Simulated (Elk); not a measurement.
**Bands of Mn3ZnC in the lowest magnetic state tried**

How do the spin channels of Mn3ZnC fill?

Program: Elk 11.2.3 (patched build). Level of theory: LDA (Perdew-Wang); all-electron APW+lo, Dirac cores, scalar-relativistic bands. Results are calculated unless marked as measured.

**1. The structure**

It takes space group Pm-3m (No. 221, cubic). The conventional cell has a = 3.876 Å, b = 3.876 Å, c = 3.876 Å, α = 90.00°, β = 90.00°, γ = 90.00°. Nearest to Mn lie 2 C at 1.94 Å and 4 Zn at 2.74 Å and 8 Mn at 2.74 Å. Nearest to Zn lie 12 Mn at 2.74 Å. C has 6 Mn at 1.94 Å nearest. Farther neighbours are not listed.

The cell comes from a database of computed structures and need not be the stable phase.

**2. The magnetic state**

Bands and densities of states are read from a converged potential, so the magnetic state comes first.

This is the lowest of the starts that converged (ferro +++).

Moments are seeded by fields in the spheres (the last three columns under atoms), set against the wanted direction and reduced each loop.

elk.in

```
tasks
  0

xctype
  3

rgkmax
  7.0

nempty
  14

swidth
  0.003

reducebf
  0.5

epsengy
  1e-05

maxscl
  100

lmaxi
  3

spinpol
  .true.

sppath
  './'

avec
  7.32370351585 0.00000000000 0.00000000000
  0.00000000000 7.32370351585 0.00000000000
  0.00000000000 0.00000000000 7.32370351585

atoms
  3
  'Mn.in'
  3
  0.0000000000 0.5000000000 0.5000000000   0.000000 0.000000 -0.105000
  0.5000000000 0.5000000000 0.0000000000   0.000000 0.000000 -0.105000
  0.5000000000 0.0000000000 0.5000000000   0.000000 0.000000 -0.105000
  'Zn.in'
  1
  0.0000000000 0.0000000000 0.0000000000   0.000000 0.000000 0.000000
  'C.in'
  1
  0.5000000000 0.5000000000 0.5000000000   0.000000 0.000000 0.000000

ngridk
  6 6 6
```

On the command line:

```
$ OMP_NUM_THREADS=4 elk
```

Numbers of over 12 decimals in the logs are rounded to 6 here.

The log of the run:

```text
Warning(linengy): could not find 1 linearisation energies in s.c. loop 6
Warning(linengy): could not find 1 linearisation energies in s.c. loop 7
Warning(linengy): could not find 1 linearisation energies in s.c. loop 8
Warning(linengy): could not find 1 linearisation energies in s.c. loop 9
Warning(linengy): could not find 1 linearisation energies in s.c. loop 10
Warning(linengy): could not find 1 linearisation energies in s.c. loop 11
Warning(linengy): could not find 1 linearisation energies in s.c. loop 12
Warning(linengy): could not find 1 linearisation energies in s.c. loop 13
Warning(linengy): could not find 1 linearisation energies in s.c. loop 14
Warning(linengy): could not find 1 linearisation energies in s.c. loop 15
Warning(linengy): could not find 1 linearisation energies in s.c. loop 16
Warning(linengy): could not find 1 linearisation energies in s.c. loop 17
Warning(linengy): could not find 1 linearisation energies in s.c. loop 18
Warning(linengy): could not find 1 linearisation energies in s.c. loop 19
Warning(linengy): could not find 1 linearisation energies in s.c. loop 20
Warning(linengy): could not find 1 linearisation energies in s.c. loop 21
Warning(linengy): could not find 1 linearisation energies in s.c. loop 22
Warning(linengy): could not find 1 linearisation energies in s.c. loop 23
Warning(linengy): could not find 1 linearisation energies in s.c. loop 24
Warning(linengy): could not find 1 linearisation energies in s.c. loop 25
Warning(linengy): could not find 1 linearisation energies in s.c. loop 26

--- INFO.OUT ---
┌─────────────────────────┐
│ Elk code version 11.2.3 │
└─────────────────────────┘

All units are atomic (Hartree, Bohr, etc.)

┌─────────────────────────────────────────────────┐
│ Ground-state run starting from atomic densities │
└─────────────────────────────────────────────────┘

Lattice vectors :
   7.323703516       0.000000000       0.000000000
   0.000000000       7.323703516       0.000000000
   0.000000000       0.000000000       7.323703516

Species : 1 (Mn)
 parameters loaded from : Mn.in
 name : manganese
 nuclear charge    :   -25.00000000
 electronic charge :    25.00000000
 atomic mass :    100145.9370
 muffin-tin radius :    2.063915290
 number of radial points in muffin-tin :    497
 inner part over the whole radius :   0.9932012614E-02
 number on inner part of muffin-tin    :    349
 approximate nuclear radius :   0.7074591925E-04
 number of mesh points to nuclear radius :    167
 atomic positions (lattice), magnetic fields (Cartesian) :
  1 :   0.00000000  0.50000000  0.50000000    0.00000000  0.00000000 -0.10500000
  2 :   0.50000000  0.50000000  0.00000000    0.00000000  0.00000000 -0.10500000
  3 :   0.50000000  0.00000000  0.50000000    0.00000000  0.00000000 -0.10500000

Species : 2 (Zn)
 parameters loaded from : Zn.in
 name : zinc
 nuclear charge    :   -30.00000000
 electronic charge :    30.00000000
 atomic mass :    119233.3130
 muffin-tin radius :    2.400000000
 number of radial points in muffin-tin :    497
 inner part over the whole radius :   0.9843840322E-02
 number on inner part of muffin-tin    :    351
 approximate nuclear radius :   0.7484757725E-04
 number of mesh points to nuclear radius :    169
 atomic positions (lattice), magnetic fields (Cartesian) :
  1 :   0.00000000  0.00000000  0.00000000    0.00000000  0.00000000  0.00000000

Species : 3 (C)
 parameters loaded from : C.in
 name : carbon
 nuclear charge    :   -6.000000000
 electronic charge :    6.000000000
 atomic mass :    21894.16674
 muffin-tin radius :    1.547936468
 number of radial points in muffin-tin :    297
 inner part over the whole radius :   0.9664202237E-02
 number on inner part of muffin-tin    :    202
 approximate nuclear radius :   0.4747601631E-04
 number of mesh points to nuclear radius :     84
 atomic positions (lattice), magnetic fields (Cartesian) :
  1 :   0.50000000  0.50000000  0.50000000    0.00000000  0.00000000  0.00000000

Total number of atoms per unit cell :    5
Total muffin-tin volume :    183.9226092
 ratio of muffin-tin to unit cell volume :   0.4682123403

Spin treatment :
 spin-polarised
 global magnetic field (Cartesian) :    0.000000000       0.000000000       0.000000000
 collinear magnetisation in z-direction

Number of Bravais lattice symmetries :   48
Number of crystal symmetries         :   48
Crystal has inversion symmetry
Real symmetric eigensolver will be used

k-point grid :      6     6     6
k-point offset :    0.000000000       0.000000000       0.000000000
k-point set is reduced with full crystal symmetry group
Total number of k-points :       20

Muffin-tin radius times maximum |G+k| :    7.000000000
 using average radius
Maximum |G+k| for APW functions       :    3.451784665
Maximum (1/2)|G+k|²                   :    5.957408686
Maximum |G| for potential and density :    12.00000000
Constant for pseudocharge density :    7
 order of it for each species :   14  14  14
 order of it for pair densities of each species (exact exchange by exxq0 0: 14) :   10  14   4
Radial integration step length :    1

G-vector grid sizes :     28    28    28
Number of G-vectors :    11459

Maximum angular momentum used for
 APW functions            :    8
 outer part of muffin-tin :    6
 inner part of muffin-tin :    3

Number of empty states         :     70
Total number of valence states :    208
Total number of core states    :     44

Third-order local-orbitals added for an l without core states : T
Total number of local-orbitals :     99

Exchange-correlation functional :      3     0     0
 Perdew-Wang/Ceperley-Alder, Phys. Rev. B 45, 13244 (1992)
 gradient requirement :    0
 local density approximation (LDA)

Smearing type :    3
 Fermi-Dirac
Smearing width :   0.3000000000E-02
Effective electronic temperature (K) :    947.3250744

Mixing type :    3
 Broyden mixing, J. Phys. A: Math. Gen. 17, L317 (1984)

Kohn-Sham potential initialised from atomic data

┌──────────────────────────────┐
│ Self-consistent loop started │
└──────────────────────────────┘

┌─────────────────┐
│ Loop number : 1 │
└─────────────────┘

Energies :
 Fermi                       :     0.219435
 sum of occupied eigenvalues :     -3061.9712877410
 electron kinetic            :      5363.5090509549
 core electron kinetic       :      4794.5670223698
 Coulomb                     :     -10441.126830060
 Coulomb potential           :     -8137.2435914401
 nuclear-nuclear             :     -898.21233269319
 electron-nuclear            :     -10977.666002542
 Hartree                     :      1434.7515051748
 Madelung                    :     -6372.5050343401
 xc potential                :     -287.90124750360
 xc effective B-field        :    -0.321336
 external B-field            :      0.000000
 exchange                    :     -214.52709818408
 correlation                 :     -9.401221
 electron entropic           :    -0.43617592213988E-02
 total energy                :     -5301.5504601305
 (external B-field energy excluded from total)

Density of states at Fermi energy :    143.4195106
 (states/Hartree/unit cell)

Estimated indirect band gap :   0.1626180147E-02
 from k-point 15 to k-point 20
Estimated direct band gap   :   0.4341032962E-02
 at k-point 20

Charges :
 core                        :    44.00000000
 valence                     :    67.00000000
 interstitial                :    7.749564368
 muffin-tins (core leakage)
  species : 1 (Mn)
   atom 1                    :    23.10150482     ( -0.3458345310E-05)
   atom 2                    :    23.10150482     ( -0.3458345310E-05)
   atom 3                    :    23.10150482     ( -0.3458345310E-05)
  species : 2 (Zn)
   atom 1                    :    28.45576287     (  0.8941698682E-04)
  species : 3 (C)
   atom 1                    :    5.490158292     (  0.3209050120E-04)
 total in muffin-tins        :    103.2504356
 total calculated charge     :    110.9995670
 total charge                :    111.0000000
 error                       :   0.4329526732E-03

Moments :
 interstitial                :   0.2838884192
 muffin-tins
  species : 1 (Mn)
   atom 1                    :    2.348873869
   atom 2                    :    2.348873869
   atom 3                    :    2.348873869
  species : 2 (Zn)
   atom 1                    :   0.4576977290E-01
  species : 3 (C)
   atom 1                    :  -0.5976505624E-01
 total in muffin-tins        :    7.032626324
 total moment                :    7.316514743

[... earlier loops left out ...]

┌──────────────────┐
│ Loop number : 26 │
└──────────────────┘

Energies :
 Fermi                       :     0.315777
 sum of occupied eigenvalues :     -3055.5376990124
 electron kinetic            :      5373.9091825328
 core electron kinetic       :      4795.2590118906
 Coulomb                     :     -10450.286353146
 Coulomb potential           :     -8132.3336172472
 nuclear-nuclear             :     -898.21233269319
 electron-nuclear            :     -11000.785934561
 Hartree                     :      1448.7119141082
 Madelung                    :     -6384.1195445224
 xc potential                :     -296.87048817268
 xc effective B-field        :    -0.242776
 external B-field            :      0.000000
 exchange                    :     -215.05750686729
 correlation                 :     -9.417647
 electron entropic           :    -0.39905589201449E-02
 total energy                :     -5300.8563147740
 (external B-field energy excluded from total)

Density of states at Fermi energy :    138.1533429
 (states/Hartree/unit cell)

Estimated indirect band gap :   0.7819499979E-03
 from k-point 19 to k-point 19
Estimated direct band gap   :   0.7819499979E-03
 at k-point 19

Charges :
 core                        :    44.00000000
 valence                     :    67.00000000
 interstitial                :    7.824855335
 muffin-tins (core leakage)
  species : 1 (Mn)
   atom 1                    :    23.16493354     ( -0.3458353525E-05)
   atom 2                    :    23.16493354     ( -0.3458353525E-05)
   atom 3                    :    23.16493354     ( -0.3458353525E-05)
  species : 2 (Zn)
   atom 1                    :    29.02720786     (  0.8109431199E-04)
  species : 3 (C)
   atom 1                    :    4.653136190     (  0.3229973450E-04)
 total in muffin-tins        :    103.1751447
 total calculated charge     :    110.9996153
 total charge                :    111.0000000
 error                       :   0.3846599280E-03

Moments :
 interstitial                :   0.2960260143
 muffin-tins
  species : 1 (Mn)
   atom 1                    :    2.033410706
   atom 2                    :    2.033410706
   atom 3                    :    2.033410706
  species : 2 (Zn)
   atom 1                    :  -0.4842751253E-01
  species : 3 (C)
   atom 1                    :  -0.1238641931
 total in muffin-tins        :    5.927940412
 total moment                :    6.223966426

┌──────────────────────────────┐
│ Self-consistent loop stopped │
└──────────────────────────────┘

Wrote STATE.OUT
```

Elapsed: 99 s, on 4 threads of Arm Neoverse V2, shared host; peak memory 0.29 GiB; 6.3 min of CPU time.

Spin moment in the muffin-tin sphere by atom:

```tsv
atom	spin moment in the muffin-tin sphere (μB)
Mn1	2.03
Mn2	2.03
Mn3	2.03
Zn4	-0.05
C5	-0.12
```

Numbers from this step:

* density of states at the Fermi level: 5.077 states/eV/cell
* moment between the spheres: 0.2960 μB
* magnetization: 6.224 μB
* final state: ferromagnetic

**3. Levels along a path and on the mesh**

The potential is kept. Point names follow a standard table for this cell's lattice and can differ from other conventions. The density of states is interpolated from the levels on the mesh (so its value at the Fermi level can differ from the smeared one of the ground-state run), and the bands are solved anew along a path of special points.

elk.in

```
tasks
  10
  20
  15
  33
  73

xctype
  3

rgkmax
  7.0

nempty
  14

swidth
  0.003

reducebf
  0.5

epsengy
  1e-05

maxscl
  100

lmaxi
  3

spinpol
  .true.

sppath
  './'

avec
  7.32370351585 0.00000000000 0.00000000000
  0.00000000000 7.32370351585 0.00000000000
  0.00000000000 0.00000000000 7.32370351585

atoms
  3
  'Mn.in'
  3
  0.0000000000 0.5000000000 0.5000000000   0.000000 0.000000 -0.000105
  0.5000000000 0.5000000000 0.0000000000   0.000000 0.000000 -0.000105
  0.5000000000 0.0000000000 0.5000000000   0.000000 0.000000 -0.000105
  'Zn.in'
  1
  0.0000000000 0.0000000000 0.0000000000   0.000000 0.000000 0.000000
  'C.in'
  1
  0.5000000000 0.5000000000 0.5000000000   0.000000 0.000000 0.000000

ngridk
  6 6 6

wplot
  300 60 1
  -0.35000 0.25000

plot1d
  7 84
  0.00000000 0.00000000 0.00000000
  0.00000000 0.50000000 0.00000000
  0.50000000 0.50000000 0.00000000
  0.00000000 0.00000000 0.00000000
  0.50000000 0.50000000 0.50000000
  0.00000000 0.50000000 0.00000000
  0.50000000 0.50000000 0.50000000

plot3d
  0 0 0
  1 0 0
  0 1 0
  0 0 1
  20 20 20
```

On the command line:

```
$ OMP_NUM_THREADS=4 elk
```

The log of the run:

```text
┌─────────────────────────────────┐
│ Elk code version 11.2.3 started │
└─────────────────────────────────┘

┌───────────────────┐
│ Current task : 10 │
└───────────────────┘
Info(checkmt): changed muffin-tin radius of species 1 (Mn) from   2.4000 to   2.0639
Info(checkmt): changed muffin-tin radius of species 3 (C) from   1.8000 to   1.5479

Info(writedos):
 Total density of states written to TDOS.OUT

 Partial density of states written to PDOS_Sss_Aaaaa.OUT
 for all species and atoms

 Spin-quantisation axis :    0.000000000       0.000000000       1.000000000

 Eigenvalues of a random matrix symmetrised with the site
 symmetries in the Yₗₘ basis written to ELMIREP.OUT for all
 species and atoms. Degenerate eigenvalues correspond to
 irreducible representations of each site symmetry group

 Interstitial density of states written to IDOS.OUT

 Fermi energy is at zero in plots

 DOS units are states/Hartree/unit cell

┌───────────────────┐
│ Current task : 20 │
└───────────────────┘

Info(bandstr):
 Band structure plot written to BAND.OUT

 Fermi energy is at zero in plot

 Vertex location lines written to BANDLINES.OUT

┌───────────────────┐
│ Current task : 15 │
└───────────────────┘

Warning(linengy): could not find 1 linearisation energies in s.c. loop 1

Info(writelsj):
 muffin-tin L, S and J expectation values written to LSJ.OUT

┌───────────────────┐
│ Current task : 33 │
└───────────────────┘

Info(rhoplot): 3D density plot written to RHO3D.OUT

┌───────────────────┐
│ Current task : 73 │
└───────────────────┘

Info(vecplot):
 3D magnetisation density written to MAG3D.OUT

┌──────────────────┐
│ Elk code stopped │
└──────────────────┘
```

The job ended after 43 s (4 threads; peak memory 0.43 GiB; 2.5 min of CPU time).

The electronic bands at the labelled points (eV, zero at the Fermi level; # counts the bands kept):

```tsv
point	up #20	up #21	up #22	up #23	down #15	down #16	down #17	down #18
Γ	0.13	0.24	0.24	0.24	0.93	0.93	1.11	1.11
0.45 of the way	-0.12	0.22	0.55	0.55	0.62	0.92	0.93	0.93
X	-0.57	0.22	1.09	1.09	0.28	0.82	0.86	0.86
0.45 of the way	-0.59	-0.26	0.99	1.69	0.10	0.13	0.72	1.19
M	-0.73	-0.04	0.80	0.80	-0.09	-0.09	0.80	0.81
halfway	-0.44	-0.15	0.77	1.25	0.32	0.34	0.68	1.27
Γ	0.13	0.24	0.24	0.24	0.93	0.93	1.11	1.11
halfway	-0.85	0.09	1.14	1.14	0.34	0.44	0.44	0.85
R	-0.72	0.04	0.04	0.04	-0.15	-0.14	-0.14	-0.14
halfway	-0.65	-0.07	0.62	2.22	0.19	0.20	0.22	0.68
X	-0.57	0.22	1.09	1.09	0.28	0.82	0.86	0.86
0.47 of the way	-0.67	-0.08	0.64	2.26	0.20	0.21	0.26	0.77
R	-0.72	0.04	0.04	0.04	-0.15	-0.14	-0.14	-0.14
```

The density of states has structure finer than the step of the table below, so its rows give means over 0.5 eV, whole bins alone (the curve runs from -9.52 to 6.75 eV). Peaks (eV: height): up -6.86: 18.0, -2.78: 6.72, -0.76: 5.95, 0.82: 4.44; down -6.86: 21.4, 0.16: 4.73, 1.41: 5.77, 2.45: 4.76; Mn1 d up -2.78: 1.36, -2.01: 1.10, -0.76: 1.77, 0.82: 1.09; Mn1 d down 0.16: 1.22, 0.71: 1.18, 1.41: 1.69, 2.45: 1.30; Zn4 d up -6.86: 16.5.

Table of density of states by energy, zero at the Fermi level; means over each step; 7 of 8 lines; values in states/eV/cell:

```tsv
energy (eV)	up	down	Mn1 d up	Mn1 d down	Zn4 d up	Zn4 d down	C5 p up
-8.0	0	0	0	0	0	0	0
-7.5	0.134	3.4e-4	0.00427	8.5e-6	0.0716	2.3e-4	0.0101
-7.0	8.91	8.07	0.0762	0.0320	7.48	7.19	0.122
-6.5	2.86	2.63	0.0712	0.0200	1.62	1.99	0.155
-6.0	0.978	1.40	0.0790	0.0523	0.163	0.220	0.177
-5.5	0.716	0.828	0.0682	0.0593	0.0560	0.0695	0.138
-5.0	1.96	0.659	0.213	0.0480	0.0478	0.0311	0.261
-4.5	1.58	1.68	0.192	0.131	0.0411	0.0321	0.277
-4.0	0.770	1.68	0.0972	0.148	0.0221	0.0304	0.145
-3.5	0.910	0.893	0.151	0.0706	0.0164	0.0176	0.0465
-3.0	3.15	0.277	0.615	0.0209	0.0410	0.00414	0.0751
-2.5	3.41	0.704	0.738	0.0873	0.0592	0.00753	0.0406
-2.0	2.69	1.43	0.689	0.200	0.0438	0.0134	0.0106
-1.5	3.83	3.69	1.03	0.668	0.0555	0.0422	0.0389
-1.0	5.10	1.66	1.46	0.346	0.0574	0.0311	0.0317
-0.5	3.10	2.17	0.906	0.547	0.0315	0.0388	0.00982
0.0	1.90	2.79	0.591	0.728	0.00338	0.0367	0.00265
0.5	0.868	3.44	0.223	0.918	8.1e-4	0.0374	0.0320
1.0	1.91	3.01	0.463	0.869	0.00398	0.0312	0.123
1.5	1.20	3.57	0.256	1.05	0.00584	0.0302	0.126
2.0	0.239	1.64	0.0432	0.507	0.00112	0.00108	0.0413
2.5	1.03	2.60	0.175	0.705	0.0101	0.00241	0.121
3.0	0.810	1.21	0.108	0.291	0.00604	0.00430	0.0809
3.5	0.506	0.762	0.0689	0.147	0.00779	0.00513	0.0430
4.0	0.652	1.20	0.0799	0.203	0.00940	0.0108	0.0554
4.5	1.43	0.562	0.172	0.0938	0.0107	0.00864	0.146
5.0	1.45	1.04	0.160	0.134	0.0141	0.0111	0.179
5.5	0.671	1.27	0.0642	0.189	0.00702	0.0115	0.0630
6.0	0.662	1.45	0.0656	0.214	0.00779	0.0158	0.0464
```

**4. Results**

| Property | Result |
| --- | --- |
| state | ferromagnetic |
| largest moment | 2.03 μB |

Right at the Fermi level (the table gives means over its steps) the density of states is 2.7 states/eV a cell for spin up and 2.9 for spin down. Within the window shown, the centres of the Mn1 d states of the two spins lie 1.7 eV apart, a rough measure of the splitting of the spins. The state is the lowest of the starts that converged. These are Kohn–Sham levels without spin–orbit coupling. A linearisation energy was not found in some loops, which can move the energies.

[Logs and program files are shortened in this print: banners, set-up blocks, solver, clock and traceback lines can be left out without a mark of their own.]

[Logs are printed without paths, hosts, clocks, repeated set-up lines and the standing remarks that a program may print on its own settings, such as how far it seeks lower states.]

[Hosts, paths, dates, database ids (printed as entryN), source tags and the programs' standing remarks are cut or masked in the printed files.]

[Where a cell is said to come from a database of computed structures, the database is the Materials Project.]
